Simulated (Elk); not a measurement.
# CsBr: what the settings do to the optical spectrum

How far do the settings move the optical read-outs of CsBr? The cell comes from an older database entry, whose edges can differ from later determinations, mostly by under a per cent.

Calculated with Elk 11.2.3 (patched build); DFT, PBE, all-electron APW+lo, Dirac cores, scalar-relativistic bands, independent-particle optical response without local fields.

Report form: the programs' logs are mostly left out.

The database entry behind the starting cell differs from later determinations by our own check (0.1 to 0.3 % short, probably kX units), so it need not match the best structure at ambient conditions.

### 1. Set-up

The structure is cubic, space group Pm-3m (No. 221). Conventional cell: a = 4.286 Å, b = 4.286 Å, c = 4.286 Å, α = 90.00°, β = 90.00°, γ = 90.00°. Nearest to Cs lie 8 Br at 3.71 Å. Nearest to Br lie 8 Cs at 3.71 Å. Farther neighbours and most contacts between anions are not listed.

### 2. Ground state

The self-consistent density comes first; it also tells whether there is a gap, which decides the occupations and the need for a Drude term.

This step: DFT, PBE, all-electron APW+lo, Dirac cores, scalar-relativistic bands, ground state (Elk 11.2.3 (patched build)).

File elk.in:

```
tasks
  0
  120

xctype
  20

nempty
  14

lorbcnd
  .true.

rgkmax
  7.0

swidth
  0.0018375

maxscl
  100

epsengy
  1e-05

sppath
  './'

avec
  8.099366170146 0.000000000000 0.000000000000
  0.000000000000 8.099366170146 0.000000000000
  0.000000000000 0.000000000000 8.099366170146

atoms
  2
  'Cs.in'
  1
  0.000000000000 0.000000000000 0.000000000000   0.000 0.000 0.000
  'Br.in'
  1
  0.500000000000 0.500000000000 0.500000000000   0.000 0.000 0.000

ngridk
  8 8 8
```

Run with:

```console
$ OMP_NUM_THREADS=4 elk
```

The job ended after 11 s (4 threads of Arm Neoverse V2, shared host; peak memory 0.12 GiB; 34 s of CPU time).

Numbers from this step:

```
total energy           : -10397 Ha
Fermi energy           : 2.606 eV
DOS at the Fermi level : 2.00e-9 states/eV/cell
gap on the k-mesh      : 4.558 eV
direct gap on the mesh : 4.558 eV
```

There is a gap, 4.56 eV on this mesh (points off the mesh can give less), so no carriers' term is needed.

### 3. Independent particles

With the density converged, the vertical transitions are summed over the zone.

This step: DFT, PBE, all-electron APW+lo, Dirac cores, scalar-relativistic bands, independent-particle optical response without local fields (Elk 11.2.3 (patched build)).

Changes to elk.in since step 2:

```diff
@@ -1,4 +1,6 @@
 tasks
-  0
-  120
+  121
+
+optcomp
+  1 1
 
@@ -17,9 +19,7 @@
 swidth
-  0.0018375
+  0.0055124
 
-maxscl
-  100
-
-epsengy
-  1e-05
+wplot
+  400 100 0
+  0.0 0.80849
```

Run with:

```console
$ OMP_NUM_THREADS=4 elk
```

Elapsed: 1.1 s, on 4 threads; peak memory 0.04 GiB; 4.8 s of CPU time.

This step gave:

| Item | Value |
| --- | --- |
| electronic dielectric constant ε∞, mean over x, y and z (by symmetry where fewer were run) | 3.35 |
| main peak of Im epsilon, first axis | 6.422 eV |

The Im ε, E ∥ x has structure finer than the step of the table below, so its rows give means over 1 eV, whole bins alone (the curve runs from 0 to 21.9 eV). Peaks (eV: height): 6.4: 5.13, 8.4: 4.47, 12.1: 4.34, 14.7: 3.37, 18.2: 1.24.

Values under the direct gap are tails of Lorentzian lines. Table of Im ε, E ∥ x by photon energy; means over each step:

```
photon energy (eV)  Im ε, E ∥ x
                 1       0.0108
                 2       0.0248
                 3       0.0489
                 4        0.126
                 5        0.790
                 6         3.33
                 7         3.97
                 8         3.89
                 9         2.66
                10         1.29
                11         1.35
                12         3.57
                13         3.43
                14         2.93
                15         2.77
                16         1.45
                17        0.647
                18         1.06
                19        0.782
                20        0.375
                21        0.334
```

### 4. RPA with local fields

Local fields let the induced charge screen the field inside the cell, which as a rule lowers ε, most along directions where the density is uneven.

This step: DFT, PBE, all-electron APW+lo, Dirac cores, scalar-relativistic bands, RPA, optical limit (Elk 11.2.3 (patched build)).

Changes to elk.in since step 3:

```diff
@@ -1,3 +1,9 @@
 tasks
-  121
+  320
+
+fxctype
+  1
+
+gmaxrf
+  2.2
```

Run with:

```console
$ OMP_NUM_THREADS=4 elk
```

The job ended after 6.5 min (4 threads; peak memory 0.24 GiB).

Read-outs, printed or worked out from the files:

```
electronic dielectric constant ε∞, mean over x, y and z (by symmetry where fewer were run) : 2.816
main peak of Im epsilon, first axis                                                        : 6.748 eV
```

The runs together. Im ε against photon energy; read off at these points:

```
photon energy (eV)  base run  RPA with local fields
              0.00         0                      -
              0.50   0.00517                0.00381
              1.00    0.0107                0.00786
              1.50    0.0169                 0.0124
              2.00    0.0244                 0.0180
              2.50    0.0341                 0.0251
              3.00    0.0477                 0.0350
              3.50    0.0688                 0.0505
              4.00     0.109                 0.0804
              4.50     0.270                  0.211
              5.00     0.790                  0.601
              5.50      1.43                  0.991
              6.00      3.29                   2.06
              6.44      5.12                   3.58
              6.50      5.03                   3.60
              6.77      4.78                   4.06
              7.00      3.43                   3.04
              7.50      3.48                   2.65
              8.00      3.60                   2.25
              8.36      4.47                   3.06
              8.50      4.30                   3.26
              8.64      3.84                   3.40
              9.00      2.41                   2.64
              9.50      1.48                   1.71
             10.00      1.22                   1.15
             10.50      1.01                  0.797
             11.00      1.50                  0.970
             11.50      1.94                  0.939
             12.00      4.15                   1.75
             12.10      4.34                   1.99
             12.50      4.18                   2.20
             13.00      3.61                   2.21
             13.50      3.29                   1.90
             13.59      3.42                   1.88
             14.00      2.75                   1.63
             14.50      2.95                   1.45
             14.69      3.37                   1.38
             15.00      2.89                   1.56
             15.50      2.03                   1.41
             16.00      1.42                   1.41
             16.50     0.878                   2.16
             17.00     0.550                  0.938
             17.50     0.799                  0.670
             18.00      1.12                  0.728
             18.50      1.01                   1.16
             19.00     0.820                  0.915
             19.50     0.470                   1.28
             20.00     0.350                  0.866
             20.50     0.345                  0.680
             21.00     0.330                  0.549
             21.50     0.345                  0.536
```

ε∞ goes from 3.35 to 2.82 and the main peak goes from 6.42 to 6.75 eV, at 33 times the base run's time with the bands' step included (this step alone took 6.5 min, against 1.1 s).

### 5. ALDA kernel

ALDA on top of RPA lets exchange and correlation respond too.

This step: DFT, PBE, all-electron APW+lo, Dirac cores, scalar-relativistic bands, linear-response TDDFT with the ALDA kernel, optical limit (Elk 11.2.3 (patched build)).

Changes to elk.in since step 4:

```diff
@@ -4,3 +4,3 @@
 fxctype
-  1
+  3
```

Run with:

```console
$ OMP_NUM_THREADS=4 elk
```

Run time: 6.4 min. Hardware: 4 threads; peak memory 0.25 GiB.

This step gave:

```
electronic dielectric constant ε∞, mean over x, y and z (by symmetry where fewer were run) : 3.013
main peak of Im epsilon, first axis                                                        : 6.679 eV
```

The Im ε has structure finer than the step of the table below, so its rows give means over 0.5 eV, whole bins alone (the curve runs from 0.0550 to 21.9 eV). Peaks (eV: height): RPA with local fields 6.77: 4.08, 8.64: 3.40, 13.15: 2.37, 16.50: 2.16, 19.47: 1.29; ALDA kernel 6.66: 4.80, 8.58: 3.42, 12.10: 2.84, 16.34: 2.26, 18.43: 1.26.

The runs together. Table of Im ε by photon energy; means over each step:

```
photon energy (eV)  RPA with local fields  ALDA kernel
               0.5                0.00382      0.00456
               1.0                0.00788      0.00942
               1.5                 0.0125       0.0150
               2.0                 0.0180       0.0217
               2.5                 0.0252       0.0305
               3.0                 0.0352       0.0431
               3.5                 0.0510       0.0632
               4.0                 0.0830        0.105
               4.5                  0.202        0.262
               5.0                  0.562        0.763
               5.5                   1.09         1.53
               6.0                   2.08         3.07
               6.5                   3.59         4.66
               7.0                   3.24         3.33
               7.5                   2.64         2.65
               8.0                   2.44         2.57
               8.5                   3.21         3.30
               9.0                   2.71         2.60
               9.5                   1.76         1.62
              10.0                   1.20         1.19
              10.5                  0.806        0.843
              11.0                  0.863        0.981
              11.5                  0.992         1.36
              12.0                   1.72         2.47
              12.5                   2.13         2.44
              13.0                   2.19         2.40
              13.5                   1.94         2.05
              14.0                   1.70         1.72
              14.5                   1.48         1.59
              15.0                   1.52         1.77
              15.5                   1.39         1.62
              16.0                   1.45         1.89
              16.5                   1.93         1.79
              17.0                   1.02        0.727
              17.5                  0.674        0.636
              18.0                  0.770        0.861
              18.5                   1.07         1.14
              19.0                  0.934         1.04
              19.5                   1.16        0.998
              20.0                  0.857        0.647
              20.5                  0.657        0.545
              21.0                  0.559        0.493
              21.5                  0.542        0.491
```

Against “RPA with local fields”: ε∞ goes from 2.82 to 3.01 and the main peak goes from 6.75 to 6.68 eV, at about the same cost with the bands' step included (this step alone took 6.4 min, against 6.5 min).

### 6. Cost and result

Times include the step that made the bands; memory is that of the last step alone.

Times are for 4 threads of Arm Neoverse V2, shared host. The series side by side:

```
no.                    run  electronic dielectric constant ε∞, mean over x, y and z (by symmetry where fewer were run)  main peak of Im epsilon, first axis (eV)     time  memory (GiB)
  1  independent particles                                                                                        3.35                                     6.422     12 s          0.04
  2  RPA with local fields                                                                                       2.816                                     6.748  6.7 min          0.24
  3            ALDA kernel                                                                                       3.013                                     6.679  6.6 min          0.25
```

### 7. Outcome

| Quantity | Value |
| --- | --- |
| electronic dielectric constant ε∞, mean over x, y and z (by symmetry where fewer were run) (independent particles) | 3.35 |
| main peak of Im epsilon, first axis | 6.42 eV |

**Reading.** ε∞ moves most in “RPA with local fields” (-16 %) and “ALDA kernel, local fields included” (-10 %). On the mesh the gap is 4.56 eV and the least direct gap 4.56 eV. Across the runs of step 6 the electronic dielectric constant ε∞, mean over x, y and z (by symmetry where fewer were run) runs from 2.82 (RPA with local fields) to 3.35 (independent particles), while the wall time spans a factor of 33. In the base spectrum excitons and phonon-assisted transitions are missing, and so are local fields; PBE gaps are as a rule too small, which pulls the onset down and ε∞ up. Spin-orbit coupling is left out although heavy atoms are present. The sum runs over mesh points, so small or evenly spaced maxima can still be ripples of the mesh.

[Machine, clock and banner lines and Python warnings are left out of the logs.]

[Logs are printed without paths, hosts, clocks, repeated set-up lines and the standing remarks that a program may print on its own settings, such as how far it seeks lower states.]

[Hosts, paths, dates, database ids (printed as entryN), source tags and the programs' standing remarks are cut or masked in the printed files.]
